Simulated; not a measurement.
# V_Rh (0) in a 56-atom cell of MgRh2O4 (Fd-3m)

How does the lattice of MgRh2O4 (Fd-3m) respond to V_Rh at charge 0, and which states lie at the filling edge? The model is a cell of 56 host atoms with 1 Rh taken out.

Main program and level: unnamed code; plane-wave PAW DFT, PBEsol; relaxation and single points of a defect supercell.

This is a report of a sequence of runs, with most program output left out.

**1. Starting point**

The cell holds 55 atoms: 8 Mg, 15 Rh and 32 O. Its edges and angles: a = 8.527 Å, b = 8.527 Å, c = 8.527 Å, α = 90.0°, β = 90.0°, γ = 90.0°. It derives from MgRh2O4 (space group Fd-3m). Nearest the centre at fractional (0.375, 0.125, 0.375): O41 at 2.04 Å, O44 at 2.04 Å, O54 at 2.04 Å, O36 at 2.04 Å, O28 at 2.04 Å, O32 at 2.04 Å, Rh10 at 3.01 Å, Rh16 at 3.01 Å.

Known beforehand: the electronic dielectric constant, 7.23, and the static one, 10.77, computed on the host (DFPT, PBEsol).

The cell's shortest repeat is 8.5 Å.

Spin is on, and the cell's moment is fixed at 3 μB.

**2. Relaxation, PBEsol**

Each atom starts 0.05 Å or so off its site in a random direction: a symmetric start keeps its symmetry, and would miss off-centre moves and Jahn–Teller distortions. Forces are taken at the zone centre alone. The moment is locked at 3 μB to get this spin state; other moments, where tried, are runs of their own.

Contents of q0_M3.relax/input.yaml:

```yaml
crystal:
  lattice:
    - [8.52662362, 0.0, 0.0]
    - [0.0, 8.52662362, 0.0]
    - [0.0, 0.0, 8.52662362]
  atoms:
    - { symbol: Mg, position: [0.25, 0.25, 0.75] }
    - { symbol: Mg, position: [0.25, 0.75, 0.25] }
    - { symbol: Mg, position: [0.75, 0.25, 0.25] }
    - { symbol: Mg, position: [0.75, 0.75, 0.75] }
    - { symbol: Mg, position: [0.0, 0.0, 0.5] }
    - { symbol: Mg, position: [0.0, 0.5, 0.0] }
    - { symbol: Mg, position: [0.5, 0.0, 0.0] }
    - { symbol: Mg, position: [0.5, 0.5, 0.5] }
    - { symbol: Rh, position: [0.375, 0.375, 0.125] }
    - { symbol: Rh, position: [0.375, 0.875, 0.625] }
    - { symbol: Rh, position: [0.875, 0.375, 0.625] }
    - { symbol: Rh, position: [0.875, 0.875, 0.125] }
    - { symbol: Rh, position: [0.375, 0.625, 0.875] }
    - { symbol: Rh, position: [0.875, 0.125, 0.875] }
    - { symbol: Rh, position: [0.875, 0.625, 0.375] }
    - { symbol: Rh, position: [0.125, 0.375, 0.375] }
    - { symbol: Rh, position: [0.125, 0.875, 0.875] }
    - { symbol: Rh, position: [0.625, 0.375, 0.875] }
    - { symbol: Rh, position: [0.625, 0.875, 0.375] }
    - { symbol: Rh, position: [0.125, 0.125, 0.125] }
    - { symbol: Rh, position: [0.125, 0.625, 0.625] }
    - { symbol: Rh, position: [0.625, 0.125, 0.625] }
    - { symbol: Rh, position: [0.625, 0.625, 0.125] }
    - { symbol: O, position: [0.11403531, 0.38596469, 0.61403531] }
    - { symbol: O, position: [0.11403531, 0.88596469, 0.11403531] }
    - { symbol: O, position: [0.61403531, 0.38596469, 0.11403531] }
    - { symbol: O, position: [0.61403531, 0.88596469, 0.61403531] }
    - { symbol: O, position: [0.13596469, 0.13596469, 0.36403531] }
    - { symbol: O, position: [0.13596469, 0.63596469, 0.86403531] }
    - { symbol: O, position: [0.63596469, 0.13596469, 0.86403531] }
    - { symbol: O, position: [0.63596469, 0.63596469, 0.36403531] }
    - { symbol: O, position: [0.36403531, 0.36403531, 0.36403531] }
    - { symbol: O, position: [0.36403531, 0.86403531, 0.86403531] }
    - { symbol: O, position: [0.86403531, 0.36403531, 0.86403531] }
    - { symbol: O, position: [0.86403531, 0.86403531, 0.36403531] }
    - { symbol: O, position: [0.36403531, 0.13596469, 0.13596469] }
    - { symbol: O, position: [0.36403531, 0.63596469, 0.63596469] }
    - { symbol: O, position: [0.86403531, 0.13596469, 0.63596469] }
    - { symbol: O, position: [0.86403531, 0.63596469, 0.13596469] }
    - { symbol: O, position: [0.38596469, 0.38596469, 0.88596469] }
    - { symbol: O, position: [0.38596469, 0.88596469, 0.38596469] }
    - { symbol: O, position: [0.88596469, 0.38596469, 0.38596469] }
    - { symbol: O, position: [0.88596469, 0.88596469, 0.88596469] }
    - { symbol: O, position: [0.38596469, 0.11403531, 0.61403531] }
    - { symbol: O, position: [0.38596469, 0.61403531, 0.11403531] }
    - { symbol: O, position: [0.88596469, 0.11403531, 0.11403531] }
    - { symbol: O, position: [0.88596469, 0.61403531, 0.61403531] }
    - { symbol: O, position: [0.13596469, 0.36403531, 0.13596469] }
    - { symbol: O, position: [0.13596469, 0.86403531, 0.63596469] }
    - { symbol: O, position: [0.63596469, 0.36403531, 0.63596469] }
    - { symbol: O, position: [0.63596469, 0.86403531, 0.13596469] }
    - { symbol: O, position: [0.11403531, 0.11403531, 0.88596469] }
    - { symbol: O, position: [0.11403531, 0.61403531, 0.38596469] }
    - { symbol: O, position: [0.61403531, 0.11403531, 0.38596469] }
    - { symbol: O, position: [0.61403531, 0.61403531, 0.88596469] }
  host:
    repeats: [1, 1, 1]
    atoms:
      - { symbol: Mg, position: [0.25, 0.25, 0.75] }
      - { symbol: Mg, position: [0.25, 0.75, 0.25] }
      # ... 54 more atoms of the perfect host
basis:
  ecutwfc: 420
  xc_grid: 2
hamiltonian:
  xc: pbesol
kpoints:
  mp_grid: { grid: [1, 1, 1] }
magnetization:
  spin_polarized: true
  initial_magnetization: 3
  spin_locking: { lock_magnetization: hard }
scf:
  occupations: { method: fixed }
  max_iter: 60
output:
  forces: true
  charged_corrections:
    epsilon: 7.23
    static_epsilon: 10.77
    defect_position: [0.375, 0.125, 0.375]
relax:
  f_tol: 0.02
  max_steps: 80
  random_displacement: { amplitude: 0.05, seed: 7330 }
checkpoint:
  write: "../q0_M3.relax.run"
  compress: false
  write_wavefunctions: true
  write_every: 100000
```

Launch:

```console
dft run input.yaml --threads 4 --pin off --max-ram 6594MiB --backend cpu --events-out ev --progress --plain --runs-dir out
```

It took 45 s on 4 threads of Arm Neoverse V2, shared host; peak memory 1.3 GiB.

The run stopped without converging, so none of its numbers is a property of the system.

The program's message: “Error: did not converge after 60 iterations: dr2 = 7.26e-3 (threshold 1.00e-4), under the density mixer `msr1`, which `scf.mixing.algorithm: auto` chose by the deck's other keys (type `scf.mixing.algo …”

**3. Relaxing the atoms**

The mend: a small smearing, so that levels that cross can share an electron.

q0_M3.relax_smeared/input.yaml, as its differences from q0_M3.relax/input.yaml of step 2:

```diff
@@ -79,3 +79,3 @@
 scf:
-  occupations: { method: fixed }
+  occupations: { method: fermi_dirac, width: 0.01 }
   max_iter: 60
@@ -92,3 +92,3 @@
 checkpoint:
-  write: "../q0_M3.relax.run"
+  write: "../q0_M3.relax_smeared.run"
   compress: false
```

It took 3.3 min on 4 threads; peak memory 1.5 GiB.

Step by step:

```csv
step,energy less that of the first step (eV),largest force component (eV/Å)
1,0.0000,2.6864
2,-2.2210,1.0670
3,-2.5912,0.3290
4,-2.6447,0.1111
5,-2.6458,0.1016
6,-2.6371,0.1565
7,-2.6496,0.0797
8,-2.6518,0.0281
9,-2.6518,0.0694
10,-2.6518,0.0281
11,-2.6518,0.0692
12,-2.6530,0.0149
13,-2.6538,0.0405
14,-2.6546,0.0375
15,-2.6556,0.0315
16,-2.6553,0.0405
17,-2.6562,0.0097
```

Relaxation steps 6, 9, 11, 16 were tried and not accepted.

The atoms that moved most (Å, from the sites as typed, ahead of the random displacement, the mean shift of all atoms taken out):

```csv
atom,dx,dy,dz,length
O54,0.237,-0.085,0.085,0.266
O41,0.087,-0.234,0.087,0.264
O44,0.087,-0.087,0.233,0.264
O28,-0.225,0.089,-0.088,0.257
O32,-0.090,0.224,-0.088,0.257
O36,-0.089,0.089,-0.223,0.256
Mg5,-0.011,0.034,-0.034,0.049
Mg7,-0.034,0.034,-0.011,0.049
```

The largest force component ends at 0.0097 eV/Å, within the tolerance of 0.02 eV/Å. The energy fell by 2.66 eV, counted from the randomly displaced start.

Neighbours of the ideal centre at the end:

```csv
atom,distance (Å)
O32,2.276
O44,2.276
O54,2.283
O28,2.283
O36,2.286
O41,2.288
Rh22,2.984
Rh10,2.991
Rh19,2.992
Rh16,3.012
Rh9,3.015
Rh20,3.020
```

**4. Single point**

This run also reports how far each state near the gap is spread, and the spin density at the nuclei.

Contents of q0_M3.point/input.yaml:

```yaml
crystal:
  checkpoint: "../q0_M3.relax_smeared.run"
  host: checkpoint
basis:
  ecutwfc: 420
  xc_grid: 2
hamiltonian:
  xc: pbesol
kpoints:
  mp_grid: { grid: [1, 1, 1] }
magnetization:
  spin_polarized: true
  initial_magnetization: 3
  spin_locking: { lock_magnetization: hard }
scf:
  occupations: { method: fermi_dirac, width: 0.01 }
  max_iter: 60
output:
  forces: true
  eigenvalues: true
  charged_corrections:
    epsilon: 7.23
    static_epsilon: 10.77
    defect_position: [0.375, 0.125, 0.375]
  eigenstates: { localisation: true }
  populations: true
  efg: {}
checkpoint:
  read: "../q0_M3.relax_smeared.run"
  write: "../q0_M3.point.run"
  compress: false
  write_wavefunctions: false
  write_every: 100000
```

Elapsed: 13 s, on 4 threads; peak memory 1.3 GiB; 48 s of CPU time.

From eigenstates.tsv, first k-point; energies on the run's zero. The participation number counts the atoms that a state is spread over, of 55; bands count from 0.

```csv
spin,band,energy (eV),occupation,participation,largest share on,share
down,257,11.347,1.00,17.8,Rh17,0.13
down,258,11.371,1.00,26.1,Rh20,0.09
down,259,11.371,1.00,23.0,Rh16,0.11
down,260,11.372,1.00,22.1,Rh13,0.09
down,261,11.432,0.55,22.2,Rh13,0.11
down,262,11.435,0.46,22.8,Rh15,0.09
down,263,11.793,0.00,14.0,Rh10,0.10
down,264,12.165,0.00,17.6,Rh9,0.08
down,265,12.483,0.00,28.0,Rh15,0.06
down,266,12.517,0.00,29.2,Rh9,0.06
down,267,12.696,0.00,31.8,Rh9,0.06
up,259,11.301,1.00,17.3,Rh17,0.14
up,260,11.326,1.00,17.6,Rh11,0.12
up,261,11.330,1.00,17.8,Rh13,0.12
up,262,11.330,1.00,16.6,Rh18,0.14
up,263,11.428,1.00,14.4,Rh10,0.11
up,264,11.806,1.00,16.3,Rh9,0.09
up,265,12.427,0.00,28.3,Rh10,0.05
up,266,12.469,0.00,28.2,Rh9,0.06
up,267,12.641,0.00,31.4,Rh9,0.06
up,268,12.642,0.00,31.4,Rh19,0.06
up,269,12.700,0.00,26.1,Rh16,0.08
```

Valence electrons by atom (Löwdin), nearest atoms first, with the excess over far atoms of the same element, which can also hold differences between inequivalent host sites (the log counts sites from 0):

```csv
atom,distance from the centre (Å),electrons,excess
O32,2.28,6.810,-0.005
O44,2.28,6.802,-0.012
O54,2.28,6.805,-0.010
O28,2.28,6.811,-0.004
O36,2.29,6.809,-0.006
O41,2.29,6.803,-0.012
Rh22,2.98,15.896,-0.109
Rh10,2.99,15.897,-0.108
```

The largest moments in the atoms' spheres: Rh19 0.20, Rh22 0.20, Rh10 0.20, Rh16 0.19, Rh20 0.19, Rh9 0.18 μB.

Isotropic hyperfine couplings from the contact spin densities (Fermi contact term with core polarisation, no dipolar part), the largest:

```csv
atom,isotope,distance from the centre (Å),contact spin density (e/Å³),A (MHz)
Rh19,103Rh,2.99,-0.523,3.7
Rh22,103Rh,2.98,-0.520,3.6
Rh10,103Rh,2.99,-0.513,3.6
Rh9,103Rh,3.01,-0.372,2.6
Rh20,103Rh,3.02,-0.369,2.6
Rh16,103Rh,3.01,-0.367,2.6
O44,17O,2.28,0.0650,-1.9
O41,17O,2.29,0.0645,-1.9
O54,17O,2.28,0.0633,-1.9
O27,17O,3.55,0.0542,-1.6
```

From the caveats of place-levels on the PBEsol run of this state at the zone centre alone, each cut to its opening words:

- charge 0 (3 μB): its only k-point is the zone centre, where a defect's energies can be off by tenths of an eV or more
- charge 0 (3 μB): its alignment with the host at atomic sites is doubtful: the mean over the far sites moves by +0.0929 eV from their farther parts to their nearer, more than [...]
- charge 0 (3 μB): its displacements don't fall off away from the defect: farther atoms stand 0.015 Å off the host's places
- charge 0 (3 μB): its moments are held at its close (magnetization.spin_locking), by a field of 0.186 eV a Bohr magneton, and its energy and levels are of the state that this [...]
- charge 0 (3 μB): flagged: stability check not made

**5. Summary of results**

* charge: 0
* total moment: 3.00 μB, locked in the input
* energy over the lowest state of this charge, uncorrected: 0.39 eV
* energy gained in the first finished relaxation of this state as set up: 2.66 eV, from the randomly displaced start
* largest displacement from the ideal sites: 0.27 Å
* atoms nearest to the centre: O 2.28, O 2.28, O 2.28, O 2.28, O 2.29, O 2.29 Å
* states at the filling edge: filled in part
* largest moment in an atom's sphere: 0.20 μB on Rh19; 5 others come within a tenth of that

At charge 0 the cell relaxes by 2.66 eV from its start (a figure that depends in part on that start) in its first finished relaxation; after the last one (PBEsol) atoms stand up to 0.27 Å from the ideal sites. place-levels (PBEsol) holds charge 0 at 1 μB (lowest) and 3 μB (0.39 eV over the lowest), and puts (+1/0) at 0.00 eV (with band filling) and (0/−1) at 0.28 eV above the valence top, with a gap of 1.05 eV. Another run of this charge, with another spin or start, lies 0.39 eV lower under PBEsol at the zone centre alone, so this is not the ground state. The energy fell by 2.656 eV from the randomly displaced start; against the sites as typed, O54 ends farthest off, by 0.27 Å, once the mean shift is taken out. Under PBEsol at the zone centre alone, some levels at the filling edge are filled in part, under a smearing of 0.01 eV. Fixed occupations did not converge here, and a width of 0.01 eV did. Keep in mind: sampling at the zone centre alone can move energies of charged and open-shell states by tenths of an eV or more in cells of this size; the images are only 8.5 Å apart; PBEsol makes the gap too small and tends to spread out bound carriers; spin–orbit coupling, which can matter with heavy atoms, is left out.

[Logs are printed without paths, hosts, clocks, repeated set-up lines and the standing remarks that a program may print on its own settings, such as how far it seeks lower states.]

[Hosts, paths, dates, database ids (printed as entryN), source tags and the programs' standing remarks are cut or masked in the printed files.]

[A defect's name tells the site on which it was built; relaxed atoms can leave that site.]

[For some hosts the program warned that the k-mesh of the response run may be too coarse for force constants and the static dielectric constant; such warnings are not shown here.]
